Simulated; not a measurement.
## Angle-resolved view of monolayer V2O5

Wanted: the bands by layer, the work function or ionisation potential, and valence spectra of monolayer V2O5.

Calculated with an electronic-structure code; DFT, PBEsol+U, plane-wave PAW, default files, scalar-relativistic.

## Step 1: Set-up

The cell holds 14 atoms: 10 O and 4 V. Cell: a = 6.279 Å, b = 6.416 Å, c = 19.595 Å, α = 90.0°, β = 90.0°, γ = 75.7°. It derives from V2O5. How the cell was made: sheets cut from a layered crystal; 1 sheet. Regions: L1, 2 atoms (2 O); L2, 10 atoms (6 O and 4 V); L3, 2 atoms (2 O). Vacuum lies along c.

## Step 2: Layer-resolved bands, DOS and potential

The main run: bands along the zone's path, the projected DOS and the planar potential.

input.yaml reads:

```yaml
crystal:
  lattice:
    - [6.2788534882, -0.00967929, 0.0]
    - [1.5930051214, 6.2152209328, 0.0]
    - [0.0, 0.0, 19.5947179511]
  atoms:
    - { symbol: O, position: [0.4684417508, 0.2914801259, 0.6150915256] }
    - { symbol: O, position: [0.1612882319, 0.8596286678, 0.5981675917] }
    - { symbol: O, position: [0.1179886743, 0.2898819657, 0.5352543216] }
    - { symbol: V, position: [0.4063158941, 0.2898430212, 0.5378126395], spin: 2.0 }
    - { symbol: V, position: [0.251324033, 0.8353726811, 0.5227915244], spin: 2.0 }
    - { symbol: O, position: [0.4634197366, 0.9845416777, 0.5113070124] }
    - { symbol: O, position: [0.3623476839, 0.563225766, 0.5062787817] }
    - { symbol: O, position: [0.7871519181, 0.6462220251, 0.4937212183] }
    - { symbol: O, position: [0.6860798654, 0.2249061134, 0.4886929876] }
    - { symbol: V, position: [0.898175569, 0.37407511, 0.4772084756], spin: 2.0 }
    - { symbol: V, position: [0.7431837079, 0.91960477, 0.4621873605], spin: 2.0 }
    - { symbol: O, position: [0.0315109277, 0.9195658254, 0.4647456784] }
    - { symbol: O, position: [-0.0117886299, 0.3498191234, 0.4018324083] }
    - { symbol: O, position: [0.6810578512, 0.9179676653, 0.3849084744] }
magnetization:
  spin_polarized: true
kpoints:
  mp_grid: { grid: [4, 4, 1] }
scf:
  occupations: { method: fermi_dirac, width: 0.02 }
  n_extra_bands: 17
hamiltonian:
  xc: pbesol
  pseudopotentials: { kind: paw }
  hubbard:
    projectors: ortho-atomic
    sites: [{ species: V, l: d, u_eff: 3.25 }]
output:
  forces: true
  write_potential: true
  volumetric_format: []
  dos:
    projected: true
    de: 0.05
    e_range: [-30, 12]
    method: { smearing: { sigma: 0.12, scheme: gaussian } }
  eigenstates:
    kpoints:
      - [0.5, 0.0, 0.0]
      - [0.4375, 0.0, 0.0]
      - [0.375, 0.0, 0.0]
      - [0.3125, 0.0, 0.0]
      - [0.25, 0.0, 0.0]
      - [0.1875, 0.0, 0.0]
      # [... 30 more points ...]
      - [0.41666667, -0.41666667, 0.0]
      - [0.45833333, -0.45833333, 0.0]
    e_range: [-8.0, 6.0]
    unfold:
      supercell_matrix: [[1, 0, 0], [0, 1, 0], [0, 0, 1]]
      layers:
        axis: 3
        edges: [0.180772, 0.433976, 0.452238, 0.547762, 0.56733, 0.819227]
```

Command:

```bash
$ dft run input.yaml --threads 8 --pin off --max-ram 20480MiB --backend cpu --events-out ev --progress --plain --runs-dir out
```

Numbers of over 12 decimals in the logs are rounded to 6 here.

Output:

```text
Warning: the band count 73 (scf.n_extra_bands) hosts the net moment |M| = 8.0000 μB (N_el = 112) but caps the reachable moment at 2·n_bands − N_el = 34.0000 μB, below the 74 bands that the automatic rule leaves for it — a moment growing past the seed, or the majority channel's smearing tail, pins there with fewer empty majority states than that count leaves; raise or omit scf.n_extra_bands unless the cap is intended
scf.n_extra_bands = 17 over 56 filled bands (N_el = 112.0): the run solves 73 bands
Engine: dft, aarch64-unknown-linux-gnu
Pseudopotentials: kind: paw
Pseudopotential: O, paw, valence charge 6, recommended cutoff 420 eV (normal), O.paw
Pseudopotential: V, paw, valence charge 13, recommended cutoff 420 eV (normal), V.paw
Functional definition: PBEsol
  exchange = pbesol_x
  correlation = pbesol_c
Crystal: 14 atoms, lattice volume = 764.975 Å³
Basis set: ecut = 420 eV, 14939 PW (Γ), exchange–correlation on 90×90×270 points (8 copies of the dense FFT grid, shifted against one another)
Bands: 73, of which v1, the nominal top of the filled ones, is band 56 counted from 1 (55 counted from 0)
Symmetry: 2 space group operations
Space group: P-1 (ITA 2), of the structure as read, at distance tolerance 9.1e-5 Å
Magnetic group: BNS 2.4 (UNI 4), of the structure as read, at distance tolerance 9.1e-5 Å
k-points: 10 of 16
Non-local potential: O, projectors of the file, l = 0: 2, l = 1: 2, l = 2: 1
Non-local potential: V, projectors of the file, l = 0: 3, l = 1: 2, l = 2: 3, l = 3: 1
PAW form: soft (Blöchl's): semilocal exchange-correlation on the pseudo side does not see the compensation charge
PAW frozen core: O, regenerated for the run's functional, and the local potential with it (the file was generated under x = pbe(κ = 0.804, μ = 0.219515), c = pbe(β = 0.066725))
PAW frozen core: V, regenerated for the run's functional, and the local potential with it (the file was generated under x = pbe(κ = 0.804, μ = 0.219515), c = pbe(β = 0.066725))
PAW one-centre angular grid: O, 110 points (default); XC on 64 Gauss nodes
PAW one-centre angular grid: V, 590 points (default); XC on 64 Gauss nodes
Initial density: superposition of atomic densities (neutral atoms: chi_scale 0, normalization atom)
Starting moments: Σ|m| = 8 μB on 4 of 14 sites
Initial wavefunctions: pseudopotential atomic-orbital guess
Functional: x = pbesol(κ = 0.804, μ = 0.123457), c = pbesol(β = 0.046)
SCF iter   1: F=—  HF=-17159.137839 eV  |F-HF|=—  |Δ(HF+E_count)|=         —  Δρ=8.47e-2 (↑8.47e-2 ↓5.28e-2)  dr2=1.11e2  dr2_m=1.06e1  M=0.000 μB ∫|m|=2.437 μB  β_m=0.30  ethr=3.10e-3  ⟨swp⟩=7.5  Hψ=5577  notcnv=0
preconditioner: auto → Resta (q_TF=auto, 1.981 Å⁻¹)  ε∞=1.9  [insulator: Δε(μ)=4.917 eV  Ē_g=13.022 eV  σ=0.020 eV  W_gap=1.00  n_scr=88 (ndim 8)  ℏωp=12.0 eV  f_vac=0.707  D(μ)=0.00/eV (n_scr^D=0)  ε∞_Penn≈1.9  vacuum switching on, ρ_ref=1.2e-2 e/Å³]
spin=Collinear: Resta preconditioning applied to the charge; magnetization (m = ρ↑ − ρ↓) channel mixes plain (no charge-response kernel on spin).
SCF iter   2: F=—  HF=-17145.453704 eV  |F-HF|=—  |Δ(HF+E_count)|=    1.37e1  Δρ=4.95e-2 (↑4.30e-2 ↓4.95e-2)  dr2=7.08e1  dr2_m=2.51e0  M=0.000 μB ∫|m|=6.129 μB  β_m=0.30  ethr=3.10e-3  ⟨swp⟩=4.0  Hψ=3830  notcnv=0  defer=223
SCF iter   3: F=—  HF=-17141.795899 eV  |F-HF|=—  |Δ(HF+E_count)|=    3.66e0  Δρ=3.23e-2 (↑3.23e-2 ↓1.85e-2)  dr2=1.09e1  dr2_m=2.68e0  M=0.000 μB ∫|m|=3.321 μB  β_m=0.30  ethr=3.10e-3  ⟨swp⟩=3.0  Hψ=3116  notcnv=0  defer=187
SCF iter   4: F=—  HF=-17140.842552 eV  |F-HF|=—  |Δ(HF+E_count)|=   9.53e-1  Δρ=1.53e-2 (↑1.53e-2 ↓1.44e-2)  dr2=7.42e-1  dr2_m=1.25e0  M=0.000 μB ∫|m|=3.389 μB  β_m=0.30  ethr=3.10e-3  ⟨swp⟩=2.2  Hψ=2502  notcnv=0  defer=205
SCF iter   5: F=—  HF=-17141.121750 eV  |F-HF|=—  |Δ(HF+E_count)|=   2.79e-1  Δρ=1.33e-2 (↑8.79e-3 ↓1.33e-2)  dr2=8.34e-1  dr2_m=6.99e-1  M=0.000 μB ∫|m|=3.142 μB  β_m=0.30  ethr=6.63e-4  ⟨swp⟩=3.3  Hψ=2193  notcnv=0  defer=205
SCF iter   6: F=—  HF=-17141.247948 eV  |F-HF|=—  |Δ(HF+E_count)|=   1.26e-1  Δρ=9.31e-3 (↑7.73e-3 ↓9.31e-3)  dr2=1.39e-1  dr2_m=4.79e-1  M=0.000 μB ∫|m|=2.707 μB  β_m=0.30  ethr=6.63e-4  ⟨swp⟩=3.1  Hψ=1939  notcnv=0  defer=205
SCF iter   7: F=—  HF=-17141.361208 eV  |F-HF|=—  |Δ(HF+E_count)|=   1.13e-1  Δρ=7.60e-3 (↑7.60e-3 ↓6.36e-3)  dr2=3.35e-2  dr2_m=3.38e-1  M=0.000 μB ∫|m|=2.342 μB  β_m=0.30  ethr=1.24e-4  ⟨swp⟩=2.2  Hψ=2155  notcnv=0  defer=205
Mixer restart at iter 7: flushing history
spin-set hold released at iteration 7 (site moments contracting): the magnetisation degrees of freedom join the quasi-Newton model from the next iteration; the mixer history was flushed
SCF iter   8: F=—  HF=-17141.443133 eV  |F-HF|=—  |Δ(HF+E_count)|=   8.19e-2  Δρ=6.39e-3 (↑4.94e-3 ↓6.39e-3)  dr2=3.27e-2  dr2_m=2.22e-1  M=0.000 μB ∫|m|=2.102 μB  β_m=0.65  ethr=2.99e-5  ⟨swp⟩=2.8  Hψ=2014  notcnv=0  defer=205
SCF iter   9: F=—  HF=-17141.677185 eV  |F-HF|=—  |Δ(HF+E_count)|=   2.34e-1  Δρ=8.87e-3 (↑8.87e-3 ↓2.21e-3)  dr2=1.04e0  dr2_m=1.10e-1  M=0.000 μB ∫|m|=1.410 μB  β_m=0.17  ethr=2.92e-5  ⟨swp⟩=4.2  Hψ=2944  notcnv=0  defer=205  recentre
SCF iter  10: F=—  HF=-17141.525313 eV  |F-HF|=—  |Δ(HF+E_count)|=   1.52e-1  Δρ=4.37e-3 (↑4.37e-3 ↓4.36e-3)  dr2=1.90e-3  dr2_m=1.33e-1  M=0.000 μB ∫|m|=1.673 μB  β_m=0.44  ethr=2.92e-5  ⟨swp⟩=3.2  Hψ=3077  notcnv=0  defer=205
SCF iter  11: F=—  HF=-17141.656094 eV  |F-HF|=—  |Δ(HF+E_count)|=   1.31e-1  Δρ=2.00e-3 (↑1.33e-3 ↓2.00e-3)  dr2=4.83e-2  dr2_m=9.65e-3  M=0.000 μB ∫|m|=0.527 μB  β_m=0.40  ethr=1.69e-6  ⟨swp⟩=3.5  Hψ=3632  notcnv=0  defer=205
SCF iter  12: F=—  HF=-17141.659319 eV  |F-HF|=—  |Δ(HF+E_count)|=   3.23e-3  Δρ=5.96e-4 (↑4.15e-4 ↓5.96e-4)  dr2=5.23e-3  dr2_m=9.32e-4  M=0.000 μB ∫|m|=0.085 μB  β_m=0.46  ethr=1.69e-6  ⟨swp⟩=3.2  Hψ=3158  notcnv=0  defer=205
SCF iter  13: F=—  HF=-17141.659868 eV  |F-HF|=—  |Δ(HF+E_count)|=   5.49e-4  Δρ=3.54e-4 (↑3.27e-4 ↓3.54e-4)  dr2=3.39e-3  dr2_m=1.87e-4  M=0.000 μB ∫|m|=0.035 μB  β_m=0.38  ethr=1.69e-6  ⟨swp⟩=2.6  Hψ=2440  notcnv=0  defer=205
SCF iter  14: F=—  HF=-17141.659547 eV  |F-HF|=—  |Δ(HF+E_count)|=   3.21e-4  Δρ=1.74e-4 (↑1.74e-4 ↓1.56e-4)  dr2=1.25e-4  dr2_m=1.52e-4  M=0.000 μB ∫|m|=0.030 μB  β_m=0.58  ethr=1.69e-6  ⟨swp⟩=2.6  Hψ=2043  notcnv=0  defer=205
SCF iter  15: F=—  HF=-17141.659685 eV  |F-HF|=—  |Δ(HF+E_count)|=   1.37e-4  Δρ=8.00e-5 (↑7.22e-5 ↓8.00e-5)  dr2=2.87e-5  dr2_m=3.48e-5  M=0.000 μB ∫|m|=0.018 μB  β_m=0.79  ethr=1.12e-7  ⟨swp⟩=2.0  Hψ=2111  notcnv=0  defer=205
SCF iter  16: F=—  HF=-17141.659744 eV  |F-HF|=—  |Δ(HF+E_count)|=   5.92e-5  Δρ=6.54e-5 (↑5.32e-5 ↓6.54e-5)  dr2=1.10e-4  dr2_m=2.84e-6  M=0.000 μB ∫|m|=0.004 μB  β_m=0.59  ethr=2.56e-8  ⟨swp⟩=2.2  Hψ=2468  notcnv=0  defer=205
SCF iter  17: F=—  HF=-17141.659725 eV  |F-HF|=—  |Δ(HF+E_count)|=   1.91e-5  Δρ=1.70e-5 (↑1.70e-5 ↓1.40e-5)  dr2=1.63e-6  dr2_m=1.30e-6  M=0.000 μB ∫|m|=0.003 μB  β_m=0.69  ethr=2.56e-8  ⟨swp⟩=2.0  Hψ=2053  notcnv=0  defer=205
SCF iter  18: F=—  HF=-17141.659726 eV  |F-HF|=—  |Δ(HF+E_count)|=   1.43e-6  Δρ=9.52e-6 (↑8.90e-6 ↓9.52e-6)  dr2=1.98e-6  dr2_m=1.78e-7  M=0.000 μB ∫|m|=0.001 μB  β_m=0.60  ethr=1.45e-9  ⟨swp⟩=2.1  Hψ=2115  notcnv=0  defer=205
SCF iter  19: F=—  HF=-17141.659726 eV  |F-HF|=—  |Δ(HF+E_count)|=   2.00e-7  Δρ=6.57e-6 (↑3.90e-6 ↓6.57e-6)  dr2=5.35e-7  dr2_m=8.52e-8  M=0.000 μB ∫|m|=0.001 μB  β_m=0.58  ethr=1.45e-9  ⟨swp⟩=2.0  Hψ=2026  notcnv=0  defer=205
SCF iter  20: F=—  HF=-17141.659726 eV  |F-HF|=—  |Δ(HF+E_count)|=   8.53e-8  Δρ=4.73e-6 (↑4.73e-6 ↓3.95e-6)  dr2=5.12e-7  dr2_m=1.85e-8  M=0.000 μB ∫|m|=0.001 μB  β_m=0.43  ethr=4.77e-10  ⟨swp⟩=2.0  Hψ=1986  notcnv=0  defer=205
iter 21 did not close the SCF: its close was put off for a magnetic moment that had not settled (scf_convergence_deferred on its scf_iter line)
SCF iter  21: F=-17141.659726 eV  HF=-17141.659726 eV  |F-HF|=5.92e-8  |Δ(HF+E_count)|=   6.31e-8  Δρ=2.07e-6 (↑2.07e-6 ↓1.65e-6)  dr2=7.16e-8  dr2_m=1.18e-8  M=0.000 μB ∫|m|=0.000 μB  β_m=0.42  ethr=8.93e-11  ⟨swp⟩=15.2  Hψ=11055  notcnv=0
iter 22 did not close the SCF: its close was put off for a magnetic moment that had not settled (scf_convergence_deferred on its scf_iter line)
SCF iter  22: F=-17141.659726 eV  HF=-17141.659726 eV  |F-HF|=5.20e-10  |Δ(HF+E_count)|=   2.64e-9  Δρ=1.35e-6 (↑8.91e-7 ↓1.35e-6)  dr2=4.72e-9  dr2_m=8.24e-9  M=0.000 μB ∫|m|=0.000 μB  β_m=0.62  ethr=6.39e-11  ⟨swp⟩=6.0  Hψ=7575  notcnv=0
iter 23 did not close the SCF: its close was put off for a magnetic moment that had not settled (scf_convergence_deferred on its scf_iter line)
SCF iter  23: F=-17141.659726 eV  HF=-17141.659726 eV  |F-HF|=3.38e-9  |Δ(HF+E_count)|=   7.71e-9  Δρ=7.26e-7 (↑7.26e-7 ↓5.42e-7)  dr2=4.70e-9  dr2_m=1.97e-9  M=0.000 μB ∫|m|=0.000 μB  β_m=0.65  ethr=4.21e-12  ⟨swp⟩=5.0  Hψ=7269  notcnv=0
iter 24 did not close the SCF: its close was put off for a magnetic moment that had not settled (scf_convergence_deferred on its scf_iter line)
SCF iter  24: F=-17141.659726 eV  HF=-17141.659726 eV  |F-HF|=3.63e-8  |Δ(HF+E_count)|=   5.68e-9  Δρ=1.24e-6 (↑8.15e-7 ↓1.24e-6)  dr2=3.90e-8  dr2_m=4.57e-10  M=0.000 μB ∫|m|=0.000 μB  β_m=0.43  ethr=4.19e-12  ⟨swp⟩=5.1  Hψ=7423  notcnv=0  recentre
iter 25 did not close the SCF: its close was put off for a magnetic moment that had not settled (scf_convergence_deferred on its scf_iter line)
SCF iter  25: F=-17141.659726 eV  HF=-17141.659726 eV  |F-HF|=3.46e-10  |Δ(HF+E_count)|=   4.22e-9  Δρ=2.30e-7 (↑2.30e-7 ↓1.11e-7)  dr2=5.17e-10  dr2_m=1.28e-10  M=0.000 μB ∫|m|=0.000 μB  β_m=0.47  ethr=4.19e-12  ⟨swp⟩=5.0  Hψ=7497  notcnv=0
SCF iter  26: F=-17141.659726 eV  HF=-17141.659726 eV  |F-HF|=7.64e-11  |Δ(HF+E_count)|=  8.37e-11  Δρ=1.06e-7 (↑8.79e-8 ↓1.06e-7)  dr2=8.25e-11  dr2_m=4.75e-11  M=0.000 μB ∫|m|=0.000 μB  ethr=1.00e-12  ⟨swp⟩=4.3  Hψ=6364  notcnv=0
SCF 1 converged in 26 iterations: F = -17141.659726 eV  dr2 = 8.25e-11
  greatest PAW one-centre occupation: 1.000 electrons in one spin orbital (limit 2), on the V atom at site 9 (counted from 0), in its partial waves of l = 0
WARN: the starting moments were not kept: the SCF closed with an absolute magnetisation of 1.8e-5 μB, where they sum to 8 μB in size (4 sites). That is at most 0.1 of that sum. Measured as dr2_m measures the in/out step, that magnetisation stands 4.0e-11 eV from none, at or under the dr2_threshold of 1.0e-7 eV: it is no larger than a step whose dr2_m would equal this threshold. The system may hold no moment; this SCF [...]
WARN: The output density's exchange-correlation potential varies sharply where the density is thin. Do not read a vacuum level from v_tot or v_xc, or from such a field of the output density. On a cell that repeats whose density bears no net charge and no dipole along the vacuum's axis use v_es (v_loc + v_h of the components); under efield.dipole_correction with no amplitude use v_es + v_field, which holds any externa [...]
NSCF: frozen V_eff on 38 k-points
SCF converged after 26 iterations
Magnetization: 0.0000 μB (56.0000 up, 56.0000 down)
Absolute magnetization: 0.0000 μB (∫|ρ↑−ρ↓|, with the PAW one-centre terms)
Spin contamination: 0.0000 ħ² per cell (⟨S²⟩ above its minimum at these occupations)
Per-site moments (μB) at R_I (Å): [(-1.1602547636200839e-6, 0.645305), (1.9532243677653584e-6, 0.649846), (-2.914405635974275e-7, 0.728896), (6.950912807508341e-7, 0.645305), (-1.3365235608794575e-6, 0.649846), (3.8254551461931134e-7, 0.757163), (-3.301761756984835e-7, 0.719078), (-3.3017617576996995e-7, 0.719078), (3.8254551445666185e-7, 0.757163), (-1.3365235608077227e-6, 0.649846), (6.950912806300802e-7, 0.645305), (-2.914405637201904e-7, 0.728896), (1.953224367821107e-6, 0.649846), (-1.1602547636229928e-6, 0.645305)]
Free energy (F): -17141.659726 eV
Harris-Foulkes:  -17141.659726 eV  (|F-HF|=7.64e-11)
Internal energy: -17141.659726 eV  (E = F + TS)
E sigma→0 (E₀):  -17141.659726 eV
Fermi energy:    -4.431343 eV
--- Per-component energies (eV) ---
  E_band       = -2509.738355
  E_kinetic    = 3078.819643
  E_local      = -72089.819343  (includes V_loc(G=0)·N_el)
  E_nonlocal   = 284.148784
  E_hartree    = 34457.784650
  E_xc         = -1237.810245
  E_vxc        = -1582.010859  (∫ρ·V_xc dr)
  E_hubbard    = 13.992606  (on-site DFT+U / exact-exchange correction)
  E_vhub       = 6.836262  (the Hubbard potential's part of the band-sum identity)
  E_paw        = -5854.035328  (= ΣΔE_a)
  E_vpaw       = -1123.307126  (= ΣTr[D̂ρ^β])
  E_aug_tail   = 0.025110  (compensation charges beyond the density's cutoff)
  E_ewald      = 24204.282801
  E_core_change = 0.951595  (= ΣΔE_core)
  E_smearing   = -0.000000  (= −TS)
  E_closure    = -0.000000  (closes the sum)
  Σ components = -17141.659726   (vs F -17141.659726, Δ=0.00e0)
--- Forces (eV/Å), atoms counted from 1 ---
  atom   1  O      0.00016366     0.00084283     0.01079785
  atom   2  O      0.00044002     0.00043712     0.00524081
  atom   3  O      0.00801532    -0.00389414     0.00216849
  atom   4  V     -0.00641163    -0.00323630     0.01738091
  atom   5  V     -0.00178528     0.01126249     0.01821984
  atom   6  O      0.00952399     0.00854701     0.00202711
  atom   7  O      0.00085781    -0.01119410     0.00005707
  atom   8  O     -0.00085781     0.01119410    -0.00005707
  atom   9  O     -0.00952399    -0.00854701    -0.00202711
  atom  10  V      0.00178528    -0.01126249    -0.01821984
  atom  11  V      0.00641163     0.00323630    -0.01738091
  atom  12  O     -0.00801532     0.00389414    -0.00216849
  atom  13  O     -0.00044002    -0.00043712    -0.00524081
  atom  14  O     -0.00016366    -0.00084283    -0.01079785
  max |Σ_I F_I| component: 1.73e-18 eV/Å
--- Band table (eV; the first three rows and the last of 20) ---
  k-point 0 ↑: bands = [... 52 lower, -6.2364, -6.1205, -5.9479, -5.8536, -2.7974, -2.7841, -2.0010, -1.9682, ... 13 higher]
  k-point 1 ↑: bands = [... 52 lower, -6.3072, -6.0800, -5.8625, -5.8341, -2.8617, -2.7854, -2.1364, -1.9452, ... 13 higher]
  k-point 2 ↑: bands = [... 52 lower, -6.2718, -6.0509, -5.9199, -5.8235, -2.8874, -2.8275, -2.0831, -1.9168, ... 13 higher]
  k-point 9 ↓: bands = [... 52 lower, -6.2556, -6.0441, -5.9669, -5.7091, -3.1463, -3.1112, -2.2772, -2.0898, ... 13 higher]
Occupation matrices written to <dir>
```

Run time: 52 s. Hardware: 8 threads of Arm Neoverse V2, shared host; peak memory 4.5 GiB; 6.8 min of CPU time.

This step gave:

* free energy: -17141.6597 eV
* Fermi energy: -4.431 eV
* symmetry operations: 2
* gap on the k-mesh: 2.563 eV
* zero of energy: valence-band maximum
* share of occupied states in no projected shell: 0.005 of the occupied states in the window
* ionisation potential, upper face: 8.773 eV
* upper vacuum level less the lowest empty level (Kohn–Sham affinity): 6.210 eV
* ionisation potential, lower face: 8.773 eV

A(k,E), total, spin up over k along the path and E. Zero: valence-band maximum.

Ten even steps from '0' (0.1 eV⁻¹) to '9' (8.5 eV⁻¹), each cell a mean:
```
455555555543344455555555554444
334433223333333444432334444433
665556666665555555556665555555
566788999988888778889888766778
655555544444544555555545566554
112333333333211122333333321111
221000000000133211000000112333
000000000000000000000000000000
000000000000000000000000000000
000000000000000000000000000000
222211122222222222211222222222
777889988777778888889887777777
788887677877766677776778887766
988777777778899998777777778899
777677888999888767778889999999
667888888777766788888887766666
566666666555566666666665555666
877766666666666666666666776666
233333333333333333333333333333
000000000000000000000000000000
000000000000000000000000000000
000000000000000000000000000000
```
Columns: k along the path (Å⁻¹) from 0 to 2.46 (not evenly spaced); rows upwards: E (eV) from -6.42 to 6.12.

A(k,E), total, spin dn over k along the path and E. Zero: valence-band maximum.

Ten even steps from '0' (0.1 eV⁻¹) to '9' (8.5 eV⁻¹), each cell a mean:
```
455555555543344455555555554444
334433223333333444432334444433
665556666665555555556665555555
566788999988888778889888766778
655555544444544555555545566554
112333333333211122333333321111
221000000000133211000000112333
000000000000000000000000000000
000000000000000000000000000000
000000000000000000000000000000
222211122222222222211222222222
777889988777778888889887777777
788887677877766677776778887766
988777777778899998777777778899
777677888999888767778889999999
667888888777766788888887766666
566666666555566666666665555666
877766666666666666666666776666
233333333333333333333333333333
000000000000000000000000000000
000000000000000000000000000000
000000000000000000000000000000
```
Columns: k along the path (Å⁻¹) from 0 to 2.46 (not evenly spaced); rows upwards: E (eV) from -6.42 to 6.12.

A(k,E), top over k along the path and E. Zero: valence-band maximum.

Values in eV⁻¹, 12 rows by 16 columns, each cell a mean:
```
0.63 0.69 0.66 0.62 0.65 0.61 0.54 0.69 0.71 0.71 0.63 0.64 0.70 0.70 0.62 0.66
1.00 1.01 1.07 1.12 1.12 1.05 1.07 1.11 1.05 1.05 1.12 1.10 1.05 1.01 1.05 1.11
0.65 0.63 0.61 0.59 0.61 0.66 0.65 0.58 0.60 0.58 0.58 0.61 0.65 0.66 0.64 0.58
0.17 0.16 0.16 0.15 0.14 0.12 0.12 0.14 0.14 0.15 0.15 0.15 0.14 0.13 0.13 0.13
0.05 0.05 0.05 0.05 0.05 0.05 0.05 0.05 0.05 0.05 0.05 0.05 0.05 0.05 0.05 0.05
0.40 0.39 0.41 0.42 0.47 0.48 0.43 0.35 0.40 0.43 0.42 0.43 0.46 0.42 0.36 0.34
2.86 2.90 2.75 2.68 2.76 2.75 2.75 2.81 2.80 2.79 2.70 2.70 2.94 3.00 2.91 2.84
3.50 3.50 3.65 3.74 3.66 3.65 3.81 3.86 3.68 3.58 3.73 3.70 3.42 3.49 3.70 3.87
1.91 1.94 1.94 1.94 1.88 1.76 1.70 1.64 1.77 1.89 1.93 1.94 1.89 1.75 1.63 1.59
0.46 0.44 0.40 0.36 0.40 0.43 0.44 0.47 0.45 0.42 0.37 0.38 0.42 0.45 0.46 0.47
0.06 0.06 0.06 0.07 0.07 0.09 0.09 0.09 0.08 0.07 0.07 0.07 0.07 0.07 0.08 0.09
0.02 0.02 0.02 0.02 0.02 0.02 0.02 0.02 0.02 0.02 0.02 0.02 0.02 0.02 0.02 0.02
```
Columns: k along the path (Å⁻¹) from 0 to 2.46 (not evenly spaced); rows upwards: E (eV) from -6.42 to 6.12.

[end of part 1 of 3]

[Logs are printed without paths, hosts, clocks, repeated set-up lines and the standing remarks that a program may print on its own settings, such as how far it seeks lower states.]

[Hosts, paths, dates, database ids (printed as entryN), source tags and the programs' standing remarks are cut or masked in the printed files.]

[Maps of the electrostatic potential energy from the program leave out the sawtooth potential of an applied field or a dipole correction, so their vacuum need not be flat; work functions include it.]
